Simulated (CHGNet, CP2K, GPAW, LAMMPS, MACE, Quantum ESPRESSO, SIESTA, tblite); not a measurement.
## Running glassy 68TiO2-32SiO2 (mol %) (84 atoms) with GPAW

Wanted: GPAW inputs and outputs for glassy 68TiO2-32SiO2 (mol %) (84 atoms), checked against a plane-wave reference.

Main program and level: GPAW 26.7.0; the method is named at each step.

### 1. Starting point

The cell holds 84 atoms: 19 Ti, 9 Si and 56 O. Cell: a = 10.476 Å, b = 10.476 Å, c = 10.476 Å, α = 90.0°, β = 90.0°, γ = 90.0°. 84 atoms (19 Ti, 9 Si, 56 O) placed at random at 3.07 g/cm³, melted at 4000 K for 10 ps at fixed volume with the Morse and Coulomb pair potential with partial charges (Pedone, Malavasi, Menziani, Cormack and Segre, J. Phys. Chem. B 110, 11780 (2006)). Quenched from 4000 K to 300 K at 10 K/ps and fixed volume, held 10 ps at zero pressure.

The yardstick, on the same geometry:

| Property | Result |
| --- | --- |
| method | Kohn-Sham DFT, PBE, SSSP efficiency 1.3.0 pseudopotentials, plane waves (Quantum ESPRESSO 7.5); sssp-pbe-1.3.0-efficiency, cutoffs 60/480 Ry, Γ point |
| r.m.s. force component | 1.133 eV/Å |
| longest force | 4.744 eV/Å |
| pressure | 6.093 GPa |
| gap (highest filled to lowest empty level) | 2.38 eV |
| time | 8.6 min on 2 MPI ranks of Arm Neoverse V1, shared host |
| CPU time | 17 min |

### 2. PBE, LCAO dzp, h 0.18 Å

Method: Kohn-Sham DFT, PBE, PAW, atomic orbitals (dzp).

run.py reads:

```python
import numpy as np
from ase.io import read
from gpaw import GPAW, FermiDirac

atoms = read("structure.xyz")
atoms.calc = GPAW(
    mode="lcao",
    basis="dzp",
    h=0.18,
    xc="PBE",
    kpts={"size": (1, 1, 1), "gamma": True},
    occupations=FermiDirac(0.05),
    maxiter=200,
    symmetry={"point_group": False},
    txt="gpaw.txt",
)
energy = atoms.get_potential_energy(force_consistent=True)
forces = atoms.get_forces()
print(f"energy {energy:.6f} eV")
print("forces (eV/A)")
for i, (a, f) in enumerate(zip(atoms, forces)):
    print(f"{i:4d} {a.symbol:2s} {f[0]:10.5f} {f[1]:10.5f} {f[2]:10.5f}")
print(f"Fermi level {atoms.calc.get_fermi_level():.4f} eV")
for k in range(len(atoms.calc.get_ibz_k_points())):
    for s in range(atoms.calc.get_number_of_spins()):
        e = atoms.calc.get_eigenvalues(kpt=k, spin=s)
        n = np.searchsorted(e, atoms.calc.get_fermi_level())
        print(f"k {k} spin {s} levels about the Fermi level:", np.round(e[max(n - 6, 0):n], 4).tolist(), "|", np.round(e[n:n + 6], 4).tolist())
```

structure.xyz reads:

```xyz
84
Lattice="10.47594 0.00000 0.00000 0.00000 10.47594 0.00000 0.00000 0.00000 10.47594" Properties=species:S:1:pos:R:3 pbc="T T T"
Ti 5.31905 5.66246 5.51485
Ti 7.37202 8.61594 9.67652
Ti 2.67199 2.12997 4.45720
Ti 4.00181 3.12361 7.50685
Ti 2.00070 5.58682 8.46529
Ti 7.22746 0.49310 5.55466
Ti 5.77455 1.43112 9.86666
Ti 2.57006 9.25895 3.45601
Ti 2.73076 3.53050 0.38478
Ti 3.73321 6.24932 2.41659
Ti 7.50119 4.47930 9.42950
Ti 10.21855 2.85166 2.19691
Ti 9.90018 7.87497 7.49847
Ti 0.69445 0.74369 7.66378
Ti 8.23744 3.85996 6.18793
Ti 5.78450 10.14406 2.64413
Ti 0.75741 8.87029 0.60771
Ti 8.99464 0.98243 10.09221
Ti 0.07564 0.18700 4.52529
Si 5.15919 2.53036 2.15438
Si 4.89090 6.66416 9.95885
Si 7.40701 4.50759 3.21077
Si 4.78310 8.79874 6.33983
Si 10.24233 7.44242 4.51136
Si 7.86848 7.54739 2.29151
Si 10.40711 5.59478 0.36331
Si 3.28945 9.85430 9.00920
Si 0.93561 4.68002 5.45252
O 0.76485 6.90092 8.18213
O 9.40216 7.24254 5.86590
O 6.25770 0.66920 4.06875
O 10.42733 4.70548 1.67720
O 3.36906 2.25610 6.03058
O 6.83723 8.71001 2.89262
O 0.49017 1.23176 6.00837
O 1.11401 4.93637 9.86247
O 7.41435 0.06254 9.66468
O 4.70632 7.00914 1.08740
O 3.79711 9.04713 5.11634
O 5.21304 2.06659 8.28574
O 2.31455 0.71184 8.43376
O 7.86701 7.97952 0.79523
O 10.04527 4.26727 6.14906
O 2.07612 0.52181 4.05105
O 8.75191 3.75447 3.47969
O 6.99185 4.78792 4.95041
O 0.63558 8.84903 4.65834
O 2.66896 7.50643 2.88424
O 8.83604 10.26579 5.08617
O 4.36847 2.72029 0.61410
O 3.09753 4.95501 1.38680
O 1.43520 2.53486 1.12114
O 6.24167 3.58288 2.56619
O 3.96410 2.42885 3.18531
O 5.82829 7.93783 9.43034
O 4.57317 0.00618 9.78023
[... 24 atom lines left out ...]
O 1.17111 9.47978 2.16642
O 9.89809 9.92752 0.05385
O 0.58980 6.02691 4.62356
O 9.14717 7.61737 3.24513
```

On the command line:

```bash
$ OMP_NUM_THREADS=1 python run.py > output.txt
```

The program printed:

```text
energy -655.473678 eV
forces (eV/A)
   0 Ti    1.28785    1.04310   -1.59724
   1 Ti    1.28836    2.35073    0.85451
   2 Ti    0.80439    0.34205   -1.07769
   3 Ti   -0.99485   -0.81904    0.75294
   4 Ti    0.84478    1.06388   -1.05504
   5 Ti   -0.17155   -2.54215   -1.00773
   6 Ti   -0.62424   -1.32069    1.08265
   7 Ti    2.51529   -0.46731    0.84616
   8 Ti   -2.33012   -0.28391   -0.62775
   9 Ti    0.64628    0.16720   -1.27954
  10 Ti   -0.16711    0.27986    5.19276
  11 Ti    0.59752    2.16572   -0.69431
  12 Ti    1.53226   -0.08559   -1.35319
  13 Ti   -0.02104   -1.66485    1.04607
  14 Ti    1.12790   -0.83832   -2.89983
  15 Ti    0.75513   -1.42229    1.71786
  16 Ti    1.33685    0.51005   -1.15142
  17 Ti    0.65482   -1.07003   -1.12434
  18 Ti   -1.15177    0.48103    0.87094
  19 Si   -0.63274   -2.31112   -2.99634
  20 Si    2.06651   -0.96395    1.19926
  21 Si   -0.14918    0.75611    1.67104
  22 Si   -1.26194    2.49793    0.38447
  23 Si   -0.59516   -0.09452   -1.17331
[...]
76 O     0.93807    3.44202    1.67952
  77 O     0.05035   -0.10585    0.99376
  78 O    -1.12639   -0.69674    0.12108
  79 O    -0.97405    0.27367   -0.92385
  80 O     0.19832    0.85786    1.62625
  81 O    -1.31347    1.01814   -0.52485
  82 O     1.34389    0.67571   -2.06890
  83 O     2.86404    0.19112    0.95408
Fermi level 3.5538 eV
k 0 spin 0 levels about the Fermi level: [1.8517, 1.8611, 2.0443, 2.2302, 2.3154, 2.4084] | [4.6987, 4.7564, 4.8692, 4.9468, 5.0359, 5.0791]
```

gpaw.txt:

```text
Input parameters:
  mode=LCAO(),
  basis={'default': 'dzp'},
  h=0.18,
  kpts=MonkhorstPack(size=(1, 1, 1), gamma=True),
  maxiter=200,
  occupations=Occupations(name='fermi-dirac', width=0.05, fixmagmom=False),
  symmetry=Symmetry(point_group=False),
  xc=XC(name='PBE')
Unit cell  # Å
| periodic |         x |         y |         z |   lengths |    angles |
|----------|-----------|-----------|-----------|-----------|-----------|
|      yes | 10.475940 |  0.000000 |  0.000000 | 10.475940 | 90.000000 |
|      yes |  0.000000 | 10.475940 |  0.000000 | 10.475940 | 90.000000 |
|      yes |  0.000000 |  0.000000 | 10.475940 | 10.475940 | 90.000000 |
Number of symmetries: 1
Symmetry operations  # r_c * U_cc + t_c -> r_c
|   | kind |            matrix            |
|---|------|------------------------------|
| 0 |  E   |  1, 0, 0,  0, 1, 0,  0, 0, 1 |
BZ-sampling:
  Number of BZ points: 1
  Number of IBZ points: 1
  Monkhorst-Pack size: [1, 1, 1]
  Monkhorst-Pack shift: [0, 0, 0]
[... lines left out ...]
  Fermi-Dirac:
    width: 0.0500  # eV
FastPoissonSolver using
    Stencil: 6*3+1=19 point O(h^6) finite-difference Laplacian
xc functional:
  name: PBE with 2 nearest neighbor stencil
interpolation: tri-quintic # 5. degree polynomial
convergence criteria:
- Maximum [total energy] change in last 3 cyles: 0.0005 eV / valence electron
- Maximum integral of absolute [dens]ity change: 0.0001 electrons / valence electron
- Maximum integral of absolute [eigenst]ate change: 4e-08 eV^2 / valence electron
maximum number of iterations: 200
SCF iterations
|iter     |      energy | eigst |  dens |
|---------|-------------|-------|-------|
|iter:   1| -740.115603 |      c|       |
|iter:   2| -712.580462 |      c| -0.82 |
|iter:   3| -659.522383 |      c| -0.88 |
|iter:   4| -657.171952 |      c| -1.38 |
|iter:   5| -655.389151 |      c| -1.57 |
|iter:   6| -655.508886 |      c| -1.86 |
|iter:   7| -655.501106c|      c| -2.16 |
|iter:   8| -655.476004c|      c| -2.70 |
|iter:   9| -655.474131c|      c| -3.17 |
|iter:  10| -655.473808c|      c| -3.46 |
|iter:  11| -655.473687c|      c| -3.74 |
|iter:  12| -655.473678c|      c| -4.20c|
Converged in 12 steps
Energy contributions relative to reference atoms: (reference = -626521.098467)
Energy contributions:
  Kinetic:         935.454065
  Coulomb:        -959.086104
  Zero:             12.508918
  External:          0.000000
  Xc:             -644.350558
  Entropy:          -0.000000
  Spinorbit:         0.000000
  ----------------------------
  Free energy:    -655.473678
  Extrapolated:   -655.473678
dipole moment: (30.373895, -57.665948, 10.869078)  # |e|*Ang
Fermi level: 3.554
Eigenvalues  # (at kpt = [0.000, 0.000, 0.000])
| band index |      eig [eV] | occ [0-2] |
|------------|---------------|-----------|
|          0 |       -54.823 |     2.000 |
|        ... |               |           |
|        292 |         1.729 |     2.000 |
|        293 |         1.813 |     2.000 |
[...]
|        307 |         5.208 |     0.000 |
|        ... |               |           |
|        363 |         7.507 |     0.000 |
Gap: 2.290 eV
Transition (v -> c):
  (s=0, k=0, n=299, [0.00, 0.00, 0.00]) -> (s=0, k=0, n=300, [0.00, 0.00, 0.00])
No difference between direct/indirect transitions
```

Banners, paths, timers and routine set-up lines are dropped from the logs unmarked, and long logs keep their key lines alone; longer cuts are marked.

Numbers from this run, and their distance from the reference:

- r.m.s. force component: 1.27 eV/Å
- r.m.s. difference of force components: 245.1 meV/Å
- longest difference of force vectors: 905.8 meV/Å
- force difference over r.m.s. force: 21.62 %
- slope of forces against the reference's: 1.104
- correlation of force components: 0.9856
- gap (highest filled to lowest empty level): 2.29 eV
- gap difference: -0.0895 eV

Length of the force difference by element (eV/Å):

| element | atoms | mean | most |
| --- | --- | --- | --- |
| O | 56 | 0.45 | 0.91 |
| Si | 9 | 0.21 | 0.30 |
| Ti | 19 | 0.28 | 0.49 |

Levels nearest the highest filled one (eV from it): -0.56, -0.55, -0.36, -0.18, -0.09, 0.00, 2.29, 2.35, 2.46, 2.54, 2.63, 2.67.

Local excerpt of 9 atoms (numbers count through the whole input) about O73, picked at random; x, y, z are measured from there.

| atom | x | y | z | distance (Å) | bonds | Fx | Fy | Fz (eV/Å) |
| --- | --- | --- | --- | --- | --- | --- | --- | --- |
| O73 | 0.00 | 0.00 | 0.00 | 0.00 | 2 | -0.71 | 1.03 | 0.92 |
| Ti18 | -0.29 | -1.23 | -1.20 | 1.75 | 4 | 0.65 | -1.07 | -1.12 |
| Ti12 | 0.93 | 0.64 | 1.38 | 1.78 | 5 | 0.60 | 2.17 | -0.69 |
| O52 | 2.62 | 0.32 | 0.30 | 2.66 | 2 | 0.18 | 0.10 | 0.69 |
| O71 | -2.28 | 0.58 | -1.32 | 2.70 | 2 | 1.57 | -0.03 | 0.21 |
| O64 | 0.89 | -0.79 | 2.47 | 2.74 | 2 | -0.06 | -0.24 | -0.19 |
| O57 | 0.53 | -0.71 | -2.72 | 2.86 | 2 | -0.99 | 1.08 | 0.59 |
| O32 | 1.14 | 2.49 | 0.86 | 2.87 | 2 | 0.23 | -0.75 | 1.91 |
| O82 | 0.61 | -2.76 | -0.76 | 2.93 | 2 | -1.31 | 1.02 | -0.52 |

Atoms are counted from 1 here, from 0 in the log.

Forces lie 22 % from the reference's.

### 3. PBE, grid h 0.2 Å

Method: Kohn-Sham DFT, PBE, PAW, finite differences on a real-space grid.

Changes to run.py since step 2:

```diff
@@ -3,2 +3,3 @@
 from gpaw import GPAW, FermiDirac
+from ase.parallel import parprint as print
 
@@ -6,5 +7,4 @@
 atoms.calc = GPAW(
-    mode="lcao",
-    basis="dzp",
-    h=0.18,
+    mode="fd",
+    h=0.2,
     xc="PBE",
@@ -14,2 +14,3 @@
     symmetry={"point_group": False},
+    nbands=355,
     txt="gpaw.txt",
```

structure.xyz is that of step 2.

On the command line:

```bash
$ OMP_NUM_THREADS=1 mpirun -np 2 gpaw python run.py > output.txt
```

The program printed:

```text
energy -708.839725 eV
forces (eV/A)
   0 Ti    1.28394    0.86807   -1.35338
   1 Ti    1.18580    2.11558    0.71786
   2 Ti    0.79817    0.22093   -1.04872
   3 Ti   -0.83419   -0.81352    0.75937
   4 Ti    0.79524    0.98273   -0.95476
   5 Ti   -0.11050   -2.35931   -1.27602
   6 Ti   -0.61559   -1.23255    0.90094
   7 Ti    2.41736   -0.32485    0.57073
   8 Ti   -2.31039   -0.28463   -0.45418
   9 Ti    0.51843    0.29521   -1.25688
  10 Ti   -0.30079    0.26339    4.88632
  11 Ti    0.52012    1.82567   -0.75255
  12 Ti    1.39717   -0.05957   -1.26091
  13 Ti   -0.10958   -1.76606    0.85619
  14 Ti    1.11944   -0.86317   -2.62615
  15 Ti    0.50980   -1.19961    1.63483
  16 Ti    1.34597    0.54889   -1.03582
  17 Ti    0.71122   -0.94751   -1.19451
  18 Ti   -0.90849    0.72065    0.92910
  19 Si   -0.67465   -2.23156   -2.97809
  20 Si    2.14389   -0.89687    1.16934
  21 Si   -0.16574    0.70377    1.67811
  22 Si   -1.23951    2.47893    0.23454
  23 Si   -0.65503   -0.11550   -1.02497
[...]
76 O     0.98713    3.24938    1.57276
  77 O     0.06038   -0.12614    0.80105
  78 O    -0.98203   -0.65393    0.24647
  79 O    -0.68682    0.31220   -0.69055
  80 O     0.29568    0.61086    1.40965
  81 O    -1.17698    1.09566   -0.51157
  82 O     1.16774    0.83081   -1.73384
  83 O     2.68826    0.14772    1.00682
Fermi level 3.5080 eV
k 0 spin 0 levels about the Fermi level: [1.7651, 1.7715, 1.9563, 2.158, 2.2404, 2.3332] | [4.7162, 4.7907, 4.8955, 4.9732, 5.0641, 5.1237]
```

gpaw.txt:

```text
Input parameters:
  mode=FD(),
  h=0.2,
  kpts=MonkhorstPack(size=(1, 1, 1), gamma=True),
  maxiter=200,
  nbands=355,
  occupations=Occupations(name='fermi-dirac', width=0.05, fixmagmom=False),
  symmetry=Symmetry(point_group=False),
  xc=XC(name='PBE')
Diagonalizing LCAO Hamiltonian
Converting LCAO to fd mode
       .-------------------------.
      /|    O                    |
[... lines left out ...]
  Converge bands: occupied
[... lines left out ...]
  Fermi-Dirac:
[... lines left out ...]
convergence criteria:
- Maximum [total energy] change in last 3 cyles: 0.0005 eV / valence electron
[... lines left out ...]
Converged in 21 steps
[... lines left out ...]
  Coulomb:       -1070.317056
  Zero:             41.872343
  External:          0.000000
  Xc:             -656.279532
  Entropy:          -0.000000
  Spinorbit:         0.000000
  ----------------------------
  Free energy:    -708.839725
  Extrapolated:   -708.839725
dipole moment: (30.379564, -57.782733, 11.103292)  # |e|*Ang
Fermi level: 3.508
Eigenvalues  # (at kpt = [0.000, 0.000, 0.000])
| band index |      eig [eV] | occ [0-2] |
|------------|---------------|-----------|
|          0 |       -54.794 |     2.000 |
|        ... |               |           |
|        292 |         1.649 |     2.000 |
|        293 |         1.713 |     2.000 |
[...]
|        307 |         5.249 |     0.000 |
|        ... |               |           |
|        354 |         7.252 |     0.000 |
Gap: 2.383 eV
Transition (v -> c):
  (s=0, k=0, n=299, [0.00, 0.00, 0.00]) -> (s=0, k=0, n=300, [0.00, 0.00, 0.00])
No difference between direct/indirect transitions
```

Compared with the plane-wave run:

```yaml
r_m_s_force_component: 1.175 eV/Å
r_m_s_difference_of_force_components: 89.14 meV/Å
longest_difference_of_force_vectors: 306.8 meV/Å
force_difference_over_r_m_s_force: 7.865 %
slope_of_forces_against_the_reference_s: 1.034
correlation_of_force_components: 0.9977
spacing_of_highest_filled_and_lowest_empty_level: 2.383 eV
gap_difference: 0.0032 eV
```

Against the first run (22 %), the force difference from the reference is 7.9 % (21 SCF steps against 12).

The forces add up to 0.83 eV/Å instead of zero, usually a sign of too coarse a grid.

### 4. PBE, LCAO dzp, h 0.18 Å, other mixer settings

Method: Kohn-Sham DFT, PBE, PAW, atomic orbitals (dzp).

Changes to run.py since step 3:

```diff
@@ -2,3 +2,3 @@
 from ase.io import read
-from gpaw import GPAW, FermiDirac
+from gpaw import GPAW, FermiDirac, Mixer
 from ase.parallel import parprint as print
@@ -7,4 +7,5 @@
 atoms.calc = GPAW(
-    mode="fd",
-    h=0.2,
+    mode="lcao",
+    basis="dzp",
+    h=0.18,
     xc="PBE",
@@ -12,5 +13,5 @@
     occupations=FermiDirac(0.05),
+    mixer=Mixer(0.1, 5, 50),
     maxiter=200,
     symmetry={"point_group": False},
-    nbands=355,
     txt="gpaw.txt",
```

structure.xyz is that of step 3.

The program printed:

```text
energy -655.473677 eV
forces (eV/A)
   0 Ti    1.28837    1.04263   -1.59676
   1 Ti    1.28865    2.35178    0.85458
   2 Ti    0.80367    0.34148   -1.07919
   3 Ti   -0.99415   -0.81832    0.75348
   4 Ti    0.84540    1.06305   -1.05531
   5 Ti   -0.17149   -2.54272   -1.00729
   6 Ti   -0.62334   -1.32126    1.08290
   7 Ti    2.51575   -0.46612    0.84602
   8 Ti   -2.33129   -0.28481   -0.62770
   9 Ti    0.64695    0.16803   -1.27875
  10 Ti   -0.16708    0.27965    5.19148
  11 Ti    0.59900    2.16462   -0.69461
[...]
79 O    -0.97570    0.27227   -0.92486
  80 O     0.19805    0.85950    1.62681
  81 O    -1.31422    1.01838   -0.52535
  82 O     1.34437    0.67568   -2.06950
  83 O     2.86468    0.19145    0.95417
Fermi level 3.5400 eV
k 0 spin 0 levels about the Fermi level: [1.8515, 1.861, 2.0443, 2.2303, 2.3154, 2.4084] | [4.6993, 4.7566, 4.8695, 4.947, 5.0362, 5.0792]
```

gpaw.txt:

```text
Input parameters:
  mode=LCAO(),
  basis={'default': 'dzp'},
  h=0.18,
  kpts=MonkhorstPack(size=(1, 1, 1), gamma=True),
  maxiter=200,
  mixer=Pulay(name='pulay', nmaxold=5, beta=0.1, weight=50, sigma=0.015, g_ss=None),
  occupations=Occupations(name='fermi-dirac', width=0.05, fixmagmom=False),
[... lines left out ...]
  Fermi-Dirac:
[... lines left out ...]
convergence criteria:
- Maximum [total energy] change in last 3 cyles: 0.0005 eV / valence electron
[... lines left out ...]
Converged in 16 steps
[... lines left out ...]
  Free energy:    -655.473677
[... lines left out ...]
dipole moment: (30.373653, -57.665484, 10.868723)  # |e|*Ang
Fermi level: 3.540
Eigenvalues  # (at kpt = [0.000, 0.000, 0.000])
| band index |      eig [eV] | occ [0-2] |
|------------|---------------|-----------|
|          0 |       -54.822 |     2.000 |
|        ... |               |           |
|        292 |         1.729 |     2.000 |
|        293 |         1.813 |     2.000 |
[...]
|        307 |         5.208 |     0.000 |
|        ... |               |           |
|        363 |         7.507 |     0.000 |
Gap: 2.291 eV
Transition (v -> c):
  (s=0, k=0, n=299, [0.00, 0.00, 0.00]) -> (s=0, k=0, n=300, [0.00, 0.00, 0.00])
No difference between direct/indirect transitions
```

Against the reference:

```yaml
r_m_s_force_component: 1.27 eV/Å
r_m_s_difference_of_force_components: 245.5 meV/Å
longest_difference_of_force_vectors: 907.4 meV/Å
force_difference_over_r_m_s_force: 21.66 %
slope_of_forces_against_the_reference_s: 1.104
correlation_of_force_components: 0.9856
spacing_of_highest_filled_and_lowest_empty_level: 2.291 eV
gap_difference: -0.0889 eV
energy_less_the_same_level_run_s: 0 meV/atom
r_m_s_force_difference_from_the_same_level_run: 0.73 meV/Å
```

Against the first run (22 %), the force difference from the reference is 22 %: another solver or mixer reaches the same state.

[end of part 1 of 2]

[Also dropped from logs without a mark: logging warnings of Python, and SIESTA's first energy breakdown and zero terms.]

[Logs are printed without paths, hosts, clocks, repeated set-up lines and the standing remarks that a program may print on its own settings, such as how far it seeks lower states.]

[Hosts, paths, dates, database ids (printed as entryN), source tags and the programs' standing remarks are cut or masked in the printed files.]
